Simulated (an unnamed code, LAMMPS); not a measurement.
## 33Li2O-67Al2O3 (mol %) with crystalline order left by the classical run (65 atoms): cost and accuracy of settings

One fixed geometry of 33Li2O-67Al2O3 (mol %) with crystalline order left by the classical run (65 atoms) is solved on a ladder of settings. A setting counts as converged where the r.m.s. difference of forces stays under 1 % of the r.m.s. force.

Program: the unnamed code. Level of theory: Kohn-Sham DFT, PBE, PAW (set soft_2), plane waves. Results are calculated unless marked as measured.

This is a report of a sequence of runs, with most program output left out.

**1. The structure**

The cell holds 65 atoms: 10 Li, 20 Al and 35 O. Cell: a = 8.274 Å, b = 8.274 Å, c = 8.274 Å, α = 90.0°, β = 90.0°, γ = 90.0°. 65 atoms (10 Li, 20 Al, 35 O) placed at random at 2.94 g/cm³, melted at 4000 K for 10 ps at fixed volume with the Morse and Coulomb pair potential with partial charges (Pedone, Malavasi, Menziani, Cormack and Segre, J. Phys. Chem. B 110, 11780 (2006)). Quenched from 4000 K to 300 K at 50 K/ps and fixed volume, held 10 ps at zero pressure.

Limits known from the start: The quench rate of 50 K/ps is orders of magnitude faster than experiment, which tends to freeze in extra defects. The starting topology of bonds comes from the classical model, and needn't be the one that DFT or experiment would give. Sampling is at Γ alone, for a cell whose shortest periodic width is 8 Å.

**2. How the cell was made**

A classical potential makes the cell, at a small fraction of what the same run would cost in DFT.

This step: classical MD, Morse and Coulomb pair potential with partial charges (Pedone, Malavasi, Menziani, Cormack and Segre, J. Phys. Chem. B 110, 11780 (2006)) (LAMMPS 22 Jul 2025 - Update 4).

The input, in.lmp:

```
# melt-quench of Li10Al20O35
units metal
atom_style charge
boundary p p p
region box block 0 8.7067 0 8.7067 0 8.7067
create_box 3 box
mass 1 6.9400   # Li
mass 2 26.9815   # Al
mass 3 15.9990   # O
create_atoms 1 random 10 621927 NULL overlap 1.5 maxtry 2000
create_atoms 2 random 20 621934 NULL overlap 1.5 maxtry 2000
create_atoms 3 random 35 621941 NULL overlap 1.5 maxtry 2000
pair_style hybrid/overlay pedone 5.5 coul/long 8.0
pair_coeff * * coul/long
pair_coeff 1 3 pedone 0.001114 3.429506 2.681360 1   # Li-O
pair_coeff 2 3 pedone 0.361581 1.900442 2.164818 0.9   # Al-O
pair_coeff 3 3 pedone 0.042395 1.379316 3.618701 22   # O-O
set type 1 charge 0.6
set type 2 charge 1.8
set type 3 charge -1.2
kspace_style pppm 1.0e-4
neigh_modify delay 0 every 1 check yes
thermo_style custom step time temp pe press density
thermo_modify norm yes
timestep 0.002
thermo 100
min_style cg
minimize 1e-4 1e-4 200 2000
reset_timestep 0
velocity all create 4000 621928 mom yes dist gaussian
fix lim all nve/limit 0.05
fix lan all langevin 4000 4000 0.2 621929 zero yes
thermo 500
run 1000 post no
# [... 7 lines left out ...]
fix md all nvt temp 4000 300 0.2
run 37000 post no
unfix md
thermo 1666
fix md all npt temp 300 300 0.2 iso 0 0 2
run 5000 post no
unfix md
write_dump all custom glass.dump id type xs ys zs modify sort id
```

The run is started by

```
$ lmp -in in.lmp -log none -nocite
```

**3. Plane-wave single point**

This run is the reference for what follows, at a cutoff of 420 eV.

The input, input.yaml:

```yaml
crystal:
  lattice:
    - [8.27426, 0.0, 0.0]
    - [0.0, 8.27426, 0.0]
    - [0.0, 0.0, 8.27426]
  atoms:
    - { symbol: Li, position: [0.03947, 0.51026, 0.80814] }
    - { symbol: Li, position: [0.81433, 0.65594, 0.69163] }
    - { symbol: Li, position: [0.06877, 0.81274, 0.19299] }
    - { symbol: Li, position: [0.35028, 0.67826, 0.36123] }
    - { symbol: Li, position: [0.84041, 0.99403, 0.0513] }
    - { symbol: Li, position: [0.34494, 0.99562, 0.38388] }
    - { symbol: Li, position: [0.82433, 0.05719, 0.36738] }
    - { symbol: Li, position: [0.56623, 0.49938, 0.86706] }
[... 53 atom lines left out ...]
    - { symbol: O, position: [0.8668, 0.16644, 0.56355] }
    - { symbol: O, position: [0.3123, 0.8165, 0.53436] }
    - { symbol: O, position: [0.08902, 0.31887, 0.02554] }
    - { symbol: O, position: [0.08877, 0.31635, 0.70278] }
kpoints:
  mp_grid: { grid: [1, 1, 1] }
hamiltonian:
  xc: pbe
scf:
  occupations: { method: gaussian, width: 0.025 }
output:
  forces: true
  stress: true
  populations: true
  dos:
    method: { smearing: { sigma: 0.08 } }
    de: 0.1
    projected: { site_lists: { Al: [Al], Li: [Li], O: [O] } }
  eigenvalues: true
  write_density: true
  write_potential: true
  volumetric_format: npy
```

The run is started by

```
$ dft run input.yaml --threads 4 --pin off --max-ram 8192MiB --backend cpu --events-out ev --progress --plain --runs-dir out
```

Elapsed: 12 s, on 4 threads of Arm Neoverse N1, shared host; peak memory 0.68 GiB; 32 s of CPU time.

Read from the output:

```
free energy                                      : -32742.7576 eV
free energy per atom                             : -503.7347 eV/atom
SCF cycles                                       : 9
pressure                                         : 7.281 GPa
r.m.s. force component                           : 0.8297 eV/Å
longest force                                    : 3.429 eV/Å
Fermi energy                                     : 9.014 eV
gap (highest filled to lowest empty level) : 4.283 eV
spilling of the projection                       : 0.008707
```

The r.m.s. force component of 0.83 eV/Å and the pressure of 7.3 GPa set the scale for the differences below.

**4. Functional HSE06**

HSE06 mixes in a quarter of exact exchange at short range, which counters self-interaction, at a higher cost.

This step: Kohn-Sham DFT, HSE06, PAW (set soft_2), plane waves (unnamed code).

input.yaml, the sections that differ from step 3:

```yaml
hamiltonian:
  xc: hse06
output:
  forces: true
  stress: true
  populations: true
  dos:
    method: { smearing: { sigma: 0.1 } }
    de: 0.1
    projected: { site_lists: { Al: [Al], Li: [Li], O: [O] } }
  eigenvalues: true
# crystal, kpoints, scf: as in step 3
```

The job ended after 2.7 min (4 threads; peak memory 1.3 GiB; 5.9 min of CPU time).

The program notes that the exchange threshold is loose for the stress and the SCF threshold is loose for the stress.

Forces differ from the reference by 93 meV/Å r.m.s., 11 % of their size; the pressure by -6.9 GPa and the gap by +1.7 eV. It took 2.7 min and 14 cycles; the reference's time can't be set against it, since the two runs asked for unlike analyses.

Numbers from this run:

| Item | Value |
| --- | --- |
| free energy | -32749.5964 eV |
| free energy per atom | -503.8399 eV/atom |
| SCF cycles | 14 |
| pressure | 0.4077 GPa |
| r.m.s. force component | 0.827 eV/Å |
| longest force | 3.41 eV/Å |
| Fermi energy | 8.545 eV |
| gap (highest filled to lowest empty level) | 5.978 eV |
| spilling of the projection | 0.008957 |

Length of the force by element and coordination:

```csv
element,coordination,atoms,mean length of the force (eV/Å),spread,least,most
Al,all,20,1.61,0.740,0.450,3.41
Al,4,3,1.17,0.527,0.450,1.69
Al,6,17,1.69,0.745,0.479,3.41
Li,all,10,0.855,0.341,0.432,1.63
Li,4,1,0.688,0,0.688,0.688
Li,5,4,0.974,0.161,0.822,1.24
Li,6,5,0.793,0.437,0.432,1.63
O,all,35,1.22,0.544,0.339,2.77
O,4,12,1.28,0.395,0.844,2.06
O,5,18,1.30,0.617,0.525,2.77
O,6,5,0.740,0.252,0.339,1.10
```

Löwdin charges by element and coordination (they lack the spilled electrons, 0.041 e an atom on average):

```csv
element,coordination,atoms,mean charge (e),spread,least,most
Al,all,20,1.30,0.0432,1.23,1.42
Al,4,3,1.37,0.0485,1.31,1.42
Al,6,17,1.28,0.024,1.23,1.33
Li,all,10,0.837,0.0148,0.815,0.863
Li,4,1,0.824,0,0.824,0.824
Li,5,4,0.84,0.0162,0.815,0.859
Li,6,5,0.837,0.0137,0.827,0.863
O,all,35,-0.903,0.0477,-1.03,-0.832
O,4,12,-0.890,0.0385,-0.966,-0.832
O,5,18,-0.911,0.0538,-1.03,-0.837
O,6,5,-0.904,0.0366,-0.953,-0.842
```

States in the cell by windows of 1 eV, zero at the Fermi level; the larger projections on atomic orbitals stand beside the total:

| from (eV) | to (eV) | total | O p | Al p |
| --- | --- | --- | --- | --- |
| -18 | -11 | 0.0 | 0.0 | 0.0 |
| -11 | -10 | 2.2 | 1.7 | 0.1 |
| -10 | -9 | 20.0 | 15.1 | 1.5 |
| -9 | -8 | 27.9 | 21.7 | 3.5 |
| -8 | -7 | 26.4 | 21.3 | 3.1 |
| -7 | -6 | 25.6 | 21.8 | 2.3 |
| -6 | -5 | 37.3 | 34.4 | 1.6 |
| -5 | -4 | 42.7 | 40.7 | 0.8 |
| -4 | -3 | 26.7 | 25.9 | 0.2 |
| -3 | -2 | 1.3 | 1.3 | 0.0 |
| -2 | 2 | 0.0 | 0.0 | 0.0 |
| 2 | 3 | 1.1 | 0.1 | 0.1 |
| 3 | 4 | 0.9 | 0.0 | 0.1 |
| 4 | 5 | 2.0 | 0.1 | 0.2 |

Between -26 and -18 eV lie 70 more states.

The stored curve holds about 280 of the 300 electrons; the rest, give or take the few that broadening carries across the Fermi level, lie in deeper levels below its range.

The levels nearest the highest filled one (over half full), pooled over k-points and spins:

```
level less the highest filled one (eV)  occupation
                                -0.522           2
                                -0.499           2
                                -0.372           2
                                -0.296           2
                                -0.104           2
                                     0           2
                                  5.98           0
                                  7.27           0
                                  8.90           0
                                  9.00           0
                                  9.29           0
                                  9.43           0
```

**5. Support functions high**

The cell is solved in localised support functions. Besides, the program derives a nominal cutoff of 631 eV for this run, against the reference's 420.

This step: Kohn-Sham DFT, PBE, PAW (set soft_2), localised support functions (high) (unnamed code).

Changes to input.yaml since step 4:

```diff
@@ -10,5 +10,7 @@
 hamiltonian:
-  xc: hse06
+  xc: pbe
 scf:
   occupations: { method: gaussian, width: 0.025 }
+  eigensolver: { kind: { support_functions: { accuracy: high } } }
+  max_iter: 150
 output:
```

It took 18 min on 4 threads; peak memory 6.8 GiB; 65 min of CPU time.

The program notes that the band table was not solved further than the SCF left it and it switched symmetry off.

Keys that differ from the reference: support_functions.accuracy = "high" and scf.max_iter = 150.

Forces differ from the reference by 0.75 meV/Å r.m.s., 0.091 % of their size, well within a tolerance of 1 %; the energy by -4.2 meV/atom and the pressure by -0.031 GPa. It took 18 min and 22 cycles; the reference's time can't be set against it, since the two runs asked for unlike analyses.

**6. RPW86 exchange with PBE correlation+rVV10**

The model changes to rPW86 exchange with PBE correlation+rVV10: the semilocal functional is swapped along with the treatment of dispersion, so the differences belong to both.

This step: Kohn-Sham DFT, rPW86 exchange with PBE correlation+rVV10, PAW (set soft_2), plane waves (unnamed code).

input.yaml, the sections that differ from step 5:

```yaml
hamiltonian:
  xc: { exchange: rpw86, correlation: pbe }
  dispersion: rvv10
scf:
  occupations: { method: gaussian, width: 0.025 }
output:
  forces: true
  stress: true
  populations: true
  dos:
    method: { smearing: { sigma: 0.15 } }
    de: 0.1
    projected: { site_lists: { Al: [Al], Li: [Li], O: [O] } }
  eigenvalues: true
# crystal, kpoints: as in step 5
```

The job ended after 15 s (4 threads; peak memory 0.87 GiB; 54 s of CPU time).

Keys that differ from the reference: hamiltonian.dispersion = "rvv10", hamiltonian.xc removed, hamiltonian.xc.correlation = "pbe" and hamiltonian.xc.exchange = "rpw86".

Forces differ from the reference by 39 meV/Å r.m.s., 4.7 % of their size; the pressure by +0.62 GPa and the gap by -0.35 eV.

**7. Functional revPBE**

This functional strengthens the gradient correction of exchange, which tends to weaken binding against PBE.

This step: Kohn-Sham DFT, revPBE, PAW (set soft_2), plane waves (unnamed code).

input.yaml, the sections that differ from step 6:

```yaml
hamiltonian:
  xc: revpbe
output:
  forces: true
  stress: true
  populations: true
  dos:
    method: { smearing: { sigma: 0.1 } }
    de: 0.1
    projected: { site_lists: { Al: [Al], Li: [Li], O: [O] } }
  eigenvalues: true
# crystal, kpoints, scf: as in step 6
```

Elapsed: 8.6 s, on 4 threads; peak memory 0.69 GiB; 31 s of CPU time.

Forces differ from the reference by 31 meV/Å r.m.s., 3.8 % of their size; the pressure by +3.7 GPa and the gap by +0.17 eV.

**8. Support functions low**

The cell is solved in localised support functions.

This step: Kohn-Sham DFT, PBE, PAW (set soft_2), localised support functions (low) (unnamed code).

input.yaml, the sections that differ from step 7:

```yaml
hamiltonian:
  xc: pbe
scf:
  occupations: { method: gaussian, width: 0.025 }
  eigensolver: { kind: { support_functions: { accuracy: low } } }
  max_iter: 150
output:
  forces: true
  stress: true
  populations: true
  dos:
    method: { smearing: { sigma: 0.15 } }
    de: 0.1
    projected: { site_lists: { Al: [Al], Li: [Li], O: [O] } }
  eigenvalues: true
# crystal, kpoints: as in step 7
```

The job ended after 3.3 min (4 threads; peak memory 1.7 GiB).

Keys that differ from the reference: support_functions.accuracy = "low" and scf.max_iter = 150.

Forces differ from the reference by 0.82 meV/Å r.m.s., 0.099 % of their size, well within a tolerance of 1 %; the energy by -4.1 meV/atom and the pressure by -0.027 GPa. It took 3.3 min and 11 cycles; the reference's time can't be set against it, since the two runs asked for unlike analyses.

**9. Cutoff 350 eV**

The basis is cut, and this run measures the price in accuracy. It goes from 420 to 350 eV.

This step: Kohn-Sham DFT, PBE, PAW (set soft_2), plane waves (unnamed code).

input.yaml, the sections that differ from step 8:

```yaml
scf:
  occupations: { method: gaussian, width: 0.025 }
output:
  forces: true
  stress: true
  populations: true
  dos:
    method: { smearing: { sigma: 0.1 } }
    de: 0.1
    projected: { site_lists: { Al: [Al], Li: [Li], O: [O] } }
  eigenvalues: true
basis:
  ecutwfc: "350 eV"
# crystal, kpoints, hamiltonian: as in step 8
```

Run time: 7.7 s. Hardware: 4 threads; peak memory 0.58 GiB; 27 s of CPU time.

The program notes that the cutoff lies under the one recommended for these potentials.

Forces differ from the reference by 13 meV/Å r.m.s., 1.6 % of their size, over a tolerance of 1 %; the energy by +50 meV/atom, the pressure by -0.16 GPa and the gap by -0.0097 eV.

**10. Norm-conserving potentials (1240 eV)**

Another set of potentials is tried, to see how much of the result hangs on them. Both sets freeze the same number of core electrons. Besides, the cutoff goes from 420 to 1240 eV.

This step: Kohn-Sham DFT, PBE, norm-conserving pseudopotentials, plane waves (unnamed code).

input.yaml, the sections that differ from step 9:

```yaml
hamiltonian:
  xc: pbe
  pseudopotentials: { kind: nc }
output:
  forces: true
  stress: true
  populations: intrinsic
  dos:
    method: { smearing: { sigma: 0.08 } }
    de: 0.1
    projected: { site_lists: { Al: [Al], Li: [Li], O: [O] } }
  eigenvalues: true
# crystal, kpoints, scf: as in step 9
# basis: removed
```

Elapsed: 35 s, on 4 threads; peak memory 2 GiB; 2.2 min of CPU time.

Forces differ from the reference by 11 meV/Å r.m.s., 1.3 % of their size; the pressure by -0.18 GPa. It took 35 s and 11 cycles; the reference's time can't be set against it, since the two runs asked for unlike analyses.

**11. Functional PBEsol**

PBEsol restores the gradient expansion of exchange for slowly varying densities and usually gives shorter bonds in solids than PBE.

This step: Kohn-Sham DFT, PBEsol, PAW (set soft_2), plane waves (unnamed code).

input.yaml, the sections that differ from step 10:

```yaml
hamiltonian:
  xc: pbesol
output:
  forces: true
  stress: true
  populations: true
  dos:
    method: { smearing: { sigma: 0.1 } }
    de: 0.1
    projected: { site_lists: { Al: [Al], Li: [Li], O: [O] } }
  eigenvalues: true
# crystal, kpoints, scf: as in step 10
```

Run time: 22 s. Hardware: 4 threads; peak memory 0.69 GiB; 32 s of CPU time.

Forces differ from the reference by 40 meV/Å r.m.s., 4.8 % of their size; the pressure by -4.6 GPa and the gap by -0.11 eV. It took 22 s and 9 cycles; the reference's time can't be set against it, since the two runs asked for unlike analyses.

**12. A run with a doubtful setting**

A doubtful change is made on purpose, to see how the program answers.

This step: Kohn-Sham DFT, PBE, PAW (set soft_2), localised support functions (medium) (unnamed code).

input.yaml, the sections that differ from step 11:

```yaml
hamiltonian:
  xc: pbe
scf:
  occupations: { method: gaussian, width: 0.025 }
  eigensolver: { kind: { support_functions: { accuracy: medium, radius: 1.5 } } }
  max_iter: 50
output:
  forces: true
# crystal, kpoints: as in step 11
```

It took 23 s on 4 threads; peak memory 0.2 GiB.

The program refuses radii under 3.13 Å for these atoms at this level.

**13. Changed: scf.lower_state_search = "off" and total_charge = 1**

Changed here: scf.lower_state_search = "off" and total_charge = 1.

This step: Kohn-Sham DFT, PBE, PAW (set soft_2), plane waves (unnamed code).

input.yaml, the sections that differ from step 12:

```yaml
scf:
  occupations: { method: gaussian, width: 0.025 }
  lower_state_search: "off"
output:
  forces: true
  stress: true
  populations: true
  dos:
    method: { smearing: { sigma: 0.1 } }
    de: 0.1
    projected: { site_lists: { Al: [Al], Li: [Li], O: [O] } }
  eigenvalues: true
total_charge: 1
# crystal, kpoints, hamiltonian: as in step 12
```

It took 43 s on 4 threads; peak memory 0.69 GiB; 53 s of CPU time.

Forces differ from the reference by 127 meV/Å r.m.s., 15 % of their size. It took 43 s and 23 cycles; the reference's time can't be set against it, since the two runs asked for unlike analyses.

**14. The ladder side by side**

Differences are against the plane-wave reference (Kohn-Sham DFT, PBE, PAW (set soft_2), plane waves), whose r.m.s. force component is 0.830 eV/Å. Energies are set beside the reference only for runs with its functional, potentials and electron count. The program adds a Pulay correction for the finite basis to its stress, so pressure follows the cutoff otherwise than in a code without one. Times are for 4 threads of Arm Neoverse N1, shared host. The reference's time includes grids, which some other runs skip.

| run | Δ force, r.m.s. (meV/Å) | share of r.m.s. force (%) | Δ energy (meV/atom) | Δ pressure (GPa) | Δ gap (eV) | cycles | time | host memory (GiB) |
| --- | --- | --- | --- | --- | --- | --- | --- | --- |
| reference | - | - | - | - | - | 9 | 12 s | 0.68 |
| functional HSE06 | 92.7 | 11.2 | - | -6.87 | 1.69 | 14 | 2.7 min | 1.3 |
| support functions high | 0.753 | 0.0907 | -4.16 | -0.0306 | 7.0e-4 | 22 | 18 min | 6.8 |
| rPW86 exchange with PBE correlation+rVV10 | 39.0 | 4.70 | - | 0.624 | -0.350 | 8 | 15 s | 0.87 |
| functional revPBE | 31.1 | 3.75 | - | 3.66 | 0.175 | 9 | 8.6 s | 0.69 |
| support functions low | 0.82 | 0.0989 | -4.06 | -0.0273 | -8.0e-4 | 11 | 3.3 min | 1.7 |
| cutoff 350 eV | 13.1 | 1.58 | 50.3 | -0.161 | -0.0097 | 9 | 7.7 s | 0.58 |
| norm-conserving potentials (1240 eV) | 10.9 | 1.32 | - | -0.177 | -0.0018 | 11 | 35 s | 2.0 |
| functional PBEsol | 39.7 | 4.78 | - | -4.62 | -0.112 | 9 | 22 s | 0.69 |
| scf.lower_state_search = "off" and total_charge = 1 | 127 | 15.4 | - | - | - | 23 | 43 s | 0.69 |

(Part 1 of 2 ends here.)

[Logs are printed without paths, hosts, clocks, repeated set-up lines and the standing remarks that a program may print on its own settings, such as how far it seeks lower states.]

[Hosts, paths, dates, database ids (printed as entryN), source tags and the programs' standing remarks are cut or masked in the printed files.]
